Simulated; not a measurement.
**Vibrations at H_i in AlClO (Pmmn)**

Which modes are local to H_i in AlClO (Pmmn), and how do they shift with mass?

Calculated with an electronic-structure code; plane-wave PAW DFT, PBEsol; finite-displacement force constants among the atoms nearest to a defect, the others at rest.

### 1. The structure

The cell holds 97 atoms: 32 Al, 32 Cl, 32 O and 1 H. Its edges and angles: a = 9.610 Å, b = 9.610 Å, c = 16.575 Å, α = 90.0°, β = 90.0°, γ = 81.6°. It derives from AlClO (space group Pmmn). Nearest the centre at fractional (0.571, 0.429, 0.283): Cl77 at 1.32 Å, H97 at 2.21 Å, Cl54 at 2.50 Å, Al49 at 2.91 Å, Cl80 at 2.91 Å, Cl55 at 2.94 Å, Cl78 at 3.62 Å, O57 at 3.73 Å. The cell carries charge +1.

The cell's shortest repeat is 9.6 Å.

### 2. Vibrational modes, charge +1

Displacing only the atoms next to the defect is far cheaper than the whole cell and serves for modes that stay there; each atom costs up to six self-consistent solves.

The 5 atoms nearest to the defect's light atom are displaced in turn, the others stay at rest.

File phon.qp1/input.yaml:

```yaml
crystal:
  lattice:
    - [6.27770245, 7.27573412, 0.0]
    - [-6.27770245, 7.27573412, 0.0]
    - [0.0, 0.0, 16.57495399]
  atoms:
    - { symbol: Al, position: [0.12592783924, 0.37172685273, 0.4491092654] }
    - { symbol: Al, position: [0.37404102448, 0.12362058413, 0.44911127553] }
[... 1 atom line left out ...]
    - { symbol: Al, position: [0.37431011475, 0.37237911608, 0.04919522187] }
[... 1 atom line left out ...]
    - { symbol: Cl, position: [0.25149676522, 0.24920935403, 0.34751537559] }
    - { symbol: Cl, position: [-0.00068176054, 0.24750560398, 0.15079883056] }
[... 8 atom lines left out ...]
    - { symbol: Al, position: [0.37498393492, 0.37268649396, 0.54852356335] }
[... 9 atom lines left out ...]
    - { symbol: Al, position: [0.37053006045, 0.62773379777, 0.45247066644] }
[... 2 atom lines left out ...]
    - { symbol: Cl, position: [-0.000391875, 0.49985022692, 0.34883800053] }
    - { symbol: Cl, position: [0.25025290965, 0.74528098119, 0.34889831117] }
[... 1 atom line left out ...]
    - { symbol: Cl, position: [0.24932786527, 0.49737521279, 0.15092799661] }
[... 1 atom line left out ...]
    - { symbol: O, position: [0.25116838587, 0.49771803107, 0.47456963949] }
[... 14 atom lines left out ...]
    - { symbol: Al, position: [0.63003579152, 0.36822402129, 0.45247671655] }
    - { symbol: Al, position: [0.8758220069, 0.12157362862, 0.44911328384] }
    - { symbol: Al, position: [0.62435985752, 0.12241931793, 0.04918677279] }
    - { symbol: Al, position: [0.87477544947, 0.37199898159, 0.04903171669] }
    - { symbol: Cl, position: [0.50223609059, -0.00268672302, 0.34885739976] }
    - { symbol: Cl, position: [0.74755464804, 0.2479932576, 0.34888283566] }
    - { symbol: Cl, position: [0.49927475045, 0.24735533227, 0.15092312987] }
    - { symbol: Cl, position: [0.74945357874, -0.00251954069, 0.1509296299] }
    - { symbol: O, position: [0.50003349263, 0.24885570041, 0.47458223434] }
[... 2 atom lines left out ...]
    - { symbol: O, position: [0.74938476319, 0.24741237229, 0.02327230577] }
[... 11 atom lines left out ...]
    - { symbol: O, position: [0.75097315587, 0.2459930953, 0.52371635468] }
    - { symbol: Al, position: [0.61989281139, 0.8768893305, 0.45238024109] }
    - { symbol: Al, position: [0.87918962204, 0.617582482, 0.4523571427] }
    - { symbol: Al, position: [0.62434597367, 0.62242465899, 0.04890249031] }
[... 1 atom line left out ...]
    - { symbol: Cl, position: [0.51669519058, 0.51433339633, 0.34079812806] }
    - { symbol: Cl, position: [0.73331233555, 0.73095992051, 0.34101724] }
    - { symbol: Cl, position: [0.49948048436, 0.74734377783, 0.15101664848] }
    - { symbol: Cl, position: [0.74921292633, 0.49749812106, 0.15101793279] }
    - { symbol: O, position: [0.49846558365, 0.74904495906, 0.47529174463] }
    - { symbol: O, position: [0.75135728263, 0.49614710278, 0.47530169392] }
    - { symbol: O, position: [0.49934295672, 0.4974347404, 0.02332622501] }
[... 3 atom lines left out ...]
    - { symbol: Al, position: [0.6249252531, 0.62261318207, 0.54910201761] }
[... 7 atom lines left out ...]
    - { symbol: O, position: [0.50048337394, 0.49817793499, 0.5187688936] }
[... 1 atom line left out ...]
    - { symbol: H, position: [0.62467745819, 0.62233126043, 0.34006088693] }
  host:
    repeats: [2, 2, 2]
    atoms:
      - { symbol: Al, position: [0.25, 0.75, 0.90070797] }
      - { symbol: Al, position: [0.75, 0.25, 0.90070797] }
      # ... 10 more atoms of the perfect host
total_charge: 1
basis:
  ecutwfc: 420
  xc_grid: 2
hamiltonian:
  xc: pbesol
kpoints:
  mp_grid: { grid: [1, 1, 1] }
scf:
  occupations: { method: fermi_dirac, width: 0.01 }
  max_iter: 100
output: {}
checkpoint:
  read: "../qp1.relax_smeared.run"
  write: "../phon.qp1.run"
  compress: false
  write_wavefunctions: false
  write_every: 100000
phonons:
  supercell: [1, 1, 1]
  displaced_sites: [76, 77, 80, 81, 96]
```

Started as:

```bash
dft run input.yaml --threads 4 --pin off --max-ram 7536MiB --backend cpu --events-out ev --progress --plain --runs-dir out
```

Numbers of over 12 decimals in the logs are rounded to 6 here.

Output:

```text
[... repeated set-up lines and file paths are left out, and long positions are rounded to six places ...]
Engine: dft, x86_64-unknown-linux-gnu
Pseudopotentials: kind: paw
Pseudopotential: Al, paw, valence charge 3, recommended cutoff 420 eV (normal), Al.paw
Pseudopotential: Cl, paw, valence charge 7, recommended cutoff 420 eV (normal), Cl.paw
Pseudopotential: O, paw, valence charge 6, recommended cutoff 420 eV (normal), O.paw
Pseudopotential: H, paw, valence charge 1, recommended cutoff 420 eV (normal), H.paw
Functional definition: PBEsol
  exchange = pbesol_x
  correlation = pbesol_c
Crystal: 97 atoms, lattice volume = 1514.119 Å³
Basis set: ecut = 420 eV, 29527 PW (Γ), exchange–correlation on 144×144×240 points (8 copies of the dense FFT grid, shifted against one another)
Bands: 353, of which v1, the nominal top of the filled ones, is band 256 counted from 1 (255 counted from 0)
Symmetry: 1 space group operations
k-points: 1
Non-local potential: Al, projectors of the file, l = 0: 2, l = 1: 2, l = 2: 1
Non-local potential: Cl, projectors of the file, l = 0: 2, l = 1: 2, l = 2: 2
Non-local potential: O, projectors of the file, l = 0: 2, l = 1: 2, l = 2: 1
Non-local potential: H, projectors of the file, l = 0: 2, l = 1: 1
PAW form: soft (Blöchl's): semilocal exchange-correlation on the pseudo side does not see the compensation charge
PAW frozen core: Al, regenerated for the run's functional, and the local potential with it (the file was generated under x = pbe(κ = 0.804, μ = 0.219515), c = pbe(β = 0.066725))
PAW frozen core: Cl, regenerated for the run's functional, and the local potential with it (the file was generated under x = pbe(κ = 0.804, μ = 0.219515), c = pbe(β = 0.066725))
PAW frozen core: O, regenerated for the run's functional, and the local potential with it (the file was generated under x = pbe(κ = 0.804, μ = 0.219515), c = pbe(β = 0.066725))
PAW one-centre angular grid: Al, 110 points (default); XC on 64 Gauss nodes
PAW one-centre angular grid: Cl, 110 points (default); XC on 64 Gauss nodes
PAW one-centre angular grid: O, 110 points (default); XC on 64 Gauss nodes
PAW one-centre angular grid: H, 110 points (default); XC on 64 Gauss nodes
Initial density: read from a saved state, or passed on in memory by an earlier SCF of this step, an earlier step, the calling program or the single point that the run made first
Stability of the state it starts from, as read at its close in the unpolarized treatment: not read negative (Ritz values of 1 − χ₀K, real part plus size of imaginary part, from 1.1 to 1.4, by its mixing steps under no symmetry)
Initial wavefunctions: those read from a saved state, or passed on in memory by an earlier step or the calling program
Functional: x = pbesol(κ = 0.804, μ = 0.123457), c = pbesol(β = 0.046)
iter 1 solved again at ethr=4.47e-12 eV; its pass at ethr=3.10e-3 eV (dr2=2.29e-8 eV) is discarded
SCF iter   1: F=—  HF=-68846.891623 eV  |F-HF|=—  |Δ(HF+E_count)|=         —  Δρ=1.21e-6  dr2=2.27e-8  ethr=4.47e-12  ⟨swp⟩=3.0  Hψ=981  notcnv=0
preconditioner: auto → Resta (q_TF=auto, 2.277 Å⁻¹)  ε∞=3.2  [insulator: Δε(μ)=4.929 eV  Ē_g=14.463 eV  σ=0.010 eV  W_gap=1.00  n_scr=296 (ndim 8)  ℏωp=21.6 eV  f_vac=0.104  D(μ)=0.00/eV (n_scr^D=0)  ε∞_Penn≈3.2]
SCF iter   2: F=—  HF=-68846.891623 eV  |F-HF|=—  |Δ(HF+E_count)|=   1.24e-8  Δρ=7.21e-7  dr2=9.10e-9  ethr=4.44e-12  ⟨swp⟩=2.0  Hψ=424  notcnv=0
SCF iter   3: F=—  HF=-68846.891623 eV  |F-HF|=—  |Δ(HF+E_count)|=   1.17e-8  Δρ=4.83e-7  dr2=3.08e-9  ethr=1.78e-12  ⟨swp⟩=2.0  Hψ=595  notcnv=0
SCF iter   4: F=—  HF=-68846.891623 eV  |F-HF|=—  |Δ(HF+E_count)|=  3.78e-10  Δρ=7.39e-8  dr2=8.62e-11  ethr=1.00e-12  ⟨swp⟩=2.0  Hψ=586  notcnv=0
SCF iter   5: F=-68846.891623 eV  HF=-68846.891623 eV  |F-HF|=2.91e-11  |Δ(HF+E_count)|=  1.16e-10  Δρ=3.50e-8  dr2=1.99e-11  ethr=1.00e-12  ⟨swp⟩=4.0  Hψ=1044  notcnv=0
[...]
SCF 8 converged in 8 iterations: F = -68846.891598 eV  dr2 = 3.56e-12
[...]
SCF 9 converged in 6 iterations: F = -68846.891612 eV  dr2 = 3.92e-12
[...]
SCF 10 converged in 9 iterations: F = -68846.891610 eV  dr2 = 7.38e-13
[...]
SCF 11 converged in 6 iterations: F = -68846.891584 eV  dr2 = 4.00e-12
[...]
SCF 12 converged in 9 iterations: F = -68846.891590 eV  dr2 = 1.67e-12
[...]
SCF 13 converged in 6 iterations: F = -68846.891619 eV  dr2 = 3.85e-12
[...]
SCF 14 converged in 8 iterations: F = -68846.891616 eV  dr2 = 2.17e-12
[...]
SCF 27 converged in 6 iterations: F = -68846.891597 eV  dr2 = 3.27e-12
[...]
eigensolver tolerance schedule calibrated: the retry pair's looser diagonalisation under-reported the residual by θ = 0.66 (0.11/decade); [...]
[...]
SCF 28 converged in 9 iterations: F = -68846.891541 eV  dr2 = 1.97e-12
[...]
SCF 29 converged in 6 iterations: F = -68846.891533 eV  dr2 = 1.29e-12
[...]
SCF 30 converged in 9 iterations: F = -68846.891589 eV  dr2 = 1.77e-12
[...]
SCF 31 converged in 6 iterations: F = -68846.891590 eV  dr2 = 3.37e-12
SCF converged after 5 iterations
Free energy (F): -68846.891623 eV
Harris-Foulkes:  -68846.891623 eV  (|F-HF|=2.91e-11)
Internal energy: -68846.891623 eV  (E = F + TS)
E sigma→0 (E₀):  -68846.891623 eV
Fermi energy:    5.966018 eV
--- Per-component energies (eV) ---
  E_band       = -1390.004615
  E_kinetic    = 11704.944832
  E_local      = -31679.734210  (includes V_loc(G=0)·N_el)
  E_nonlocal   = 2759.946940
  E_hartree    = 12453.311573
  E_xc         = -7047.198543
  E_vxc        = -7895.917664  (∫ρ·V_xc dr)
  E_paw        = -39975.693199  (= ΣΔE_a)
  E_vpaw       = -1185.949240  (= ΣTr[D̂ρ^β])
  E_aug_tail   = 0.081781  (compensation charges beyond the density's cutoff)
  E_ewald      = -17066.802287
  E_core_change = 4.251489  (= ΣΔE_core)
  E_smearing   = -0.000000  (= −TS)
  E_closure    = -0.000000  (closes the sum)
  E_deformation_potential = 12.029471  (in the stress; not in F)
  Σ components = -68846.891623   (vs F -68846.891623, Δ=0.00e0)
--- Forces (eV/Å), atoms counted from 1 ---
  atom   1  Al    -0.00001573    -0.00108430    -0.00470130
  atom   2  Al     0.00003071    -0.00053204    -0.00473844
  [... 46 atoms left out ...]
  atom  49  Al     0.00043195     0.00003487    -0.00534392
  [... 4 atoms left out ...]
  atom  54  Cl     0.00219153    -0.00041546     0.00605714
  atom  55  Cl    -0.00115057     0.00053919    -0.00276177
  [... 1 atom left out ...]
  atom  57  O      0.00386601    -0.00111698     0.00280967
  [... 19 atoms left out ...]
  atom  77  Cl    -0.00282481     0.00534963    -0.00569690
  atom  78  Cl    -0.00091048    -0.00111941    -0.00835281
  atom  79  Cl     0.00067769    -0.00025385     0.00147812
  atom  80  Cl    -0.00025915     0.00052331     0.00207863
  [... 1 atom left out ...]
  atom  82  O     -0.00301635     0.00161013    -0.00013643
  [... 14 atoms left out ...]
  atom  97  H      0.00017408    -0.00414385     0.00482917
  max |Σ_I F_I| component: 1.85e-6 eV/Å
--- Band table (eV) ---
  k-point 0: bands = ["-16.3072", "-15.5767", "-15.5597", "-15.5562", [... 345 left out ...] "13.3701", "13.3808", "13.3840", "13.6480"]
--- Phonons: 30 displaced members + reference (amplitude 0.0025 Å, Σ member SCF iterations 220) ---
  symmetry images taken by strict's conditions (phonons.symmetry_images: auto; settled by no image being taken that strict refuses)
  force constants formed among 5 of 97 sites (Cl 76, Cl 77, O 80, O 81, H 96); the other 92 at rest. The modes move the named sites alone.
  the frequencies, the zero-point energy and the sums are of the block with the acoustic sum rule laid on its rows. Row sums over every site: 6.4e-4 eV/Å² at the most
  transpose residual: 3.1e-5 eV/Å²
  largest component of a force at the reference: 8.4e-3 eV/Å on a named site, 7.5e-3 eV/Å on a site at rest
  frequencies among the named sites at Γ of the cell (cm⁻¹): 98.74 159.06 192.95 203.50 204.68 322.26 403.70 426.99 434.35 448.06 678.17 681.11 820.54 846.50 952.57
  unstable modes among the named sites: 0
  frequencies as built, with no sum rule (cm⁻¹): 98.71 159.04 192.95 203.50 204.68 322.26 403.70 426.99 434.35 448.06 678.16 681.11 820.54 846.50 952.49
  zero-point energy: 0.426084 eV/cell   skipped modes (ω ≤ 0): 0
  not written: the harmonic force-constant file, the file of eigenvectors (these modes' are written with the force constants), the density of states and the dispersion, which are of every site
```

The job ended after 3.4 min (4 threads of Intel Xeon Platinum 8488C (Sapphire Rapids), shared host; peak memory 2.1 GiB).

Frequencies (cm⁻¹): 99, 159, 193, 204, 205, 322, 404, 427, 434, 448, 678, 681, 821, 846, 953.

The highest modes, neighbours within 0.3 cm⁻¹ together, with the atoms that hold the largest share of the mass-weighted motion:

```
mode (cm⁻¹)  modes   mostly on  share
        953      1         H97   0.94
        846      1         H97   0.98
        821      1         H97   0.98
        681      1   2 O atoms   0.97
        678      1   2 O atoms   1.00
        448      1   2 O atoms   1.00
        434      1   2 O atoms   0.98
        427      1   2 O atoms   1.00
        404      1   2 O atoms   1.00
        322      1  2 Cl atoms   0.99
        205      1  2 Cl atoms   0.98
        204      1  2 Cl atoms   1.00
```

Displacements in the mode at 953 cm⁻¹, the longest set to 1:

```csv
atom,x,y,z
H97,0.00,-1.00,0.00
O82,0.00,0.03,0.00
O81,0.00,0.03,0.00
Cl77,0.00,0.01,0.02
```

The same force constants with one atom's mass changed (harmonic; one of equivalent atoms and modes; a selection: the three modes with most weight on each atom were tried, and rows pass where the shift fits the atom's share). 0.113 u is the muon, whose zero-point motion makes the harmonic value poor.

```csv
atom,mass (u),new mass (u),mode (cm⁻¹),with the new mass (cm⁻¹),old over new
Cl78,35.450,36.966,205,203,1.010
Cl78,35.450,36.966,204,202,1.009
Cl77,35.450,36.966,193,190,1.014
Cl77,35.450,36.966,159,157,1.011
Cl77,35.450,36.966,99,98,1.010
H97,1.008,0.113,846,2507,0.338
H97,1.008,0.113,820,2429,0.338
H97,1.008,2.014,953,721,1.321
H97,1.008,2.014,846,604,1.401
H97,1.008,2.014,820,586,1.401
H97,1.008,3.016,846,500,1.694
H97,1.008,3.016,820,484,1.695
```

### 3. Summary of results

```json
{
  "atoms displaced": "5",
  "highest modes": "953, 846, 821, 681 cm⁻¹",
  "highest mode lies on": "H97, share 0.94"
}
```

In words: The highest mode among the displaced atoms lies at 953 cm⁻¹, with a share of 0.94 on H97. More than 3 % above the host's highest zone-centre mode (784 cm⁻¹, from a linear-response run of the host's unit cell, which may be at another functional or a lower cutoff, so it is good to some per cent) lie 953 cm⁻¹ (H97), 846 cm⁻¹ (H97), 821 cm⁻¹ (H97). A mode above the host's spectrum can't spread into the crystal, and holding atoms can only lower the highest mode, so that one is local unless the host has higher modes off the zone centre. In the relaxed cell the nearest neighbours of H97 are Cl77 at 1.57 Å, Cl78 at 1.58 Å and O82 at 2.75 Å. Deuterium moves the 953 cm⁻¹ mode to 721 cm⁻¹, a ratio of 1.321 against √2 = 1.414 for a hydrogen on a fixed wall. The deuterium mode falls into the host's spectrum, where it can mix. Limits: harmonic modes at zero temperature, the far atoms held, one cell of 97 atoms sampled at the zone centre, and PBEsol's own bond lengths, which move frequencies by a few per cent.

[Logs are printed without paths, hosts, clocks, repeated set-up lines and the standing remarks that a program may print on its own settings, such as how far it seeks lower states.]

[Hosts, paths, dates, database ids (printed as entryN), source tags and the programs' standing remarks are cut or masked in the printed files.]

[For some hosts the program warned that the k-mesh of the response run may be too coarse for force constants and the static dielectric constant; such warnings are not shown here.]
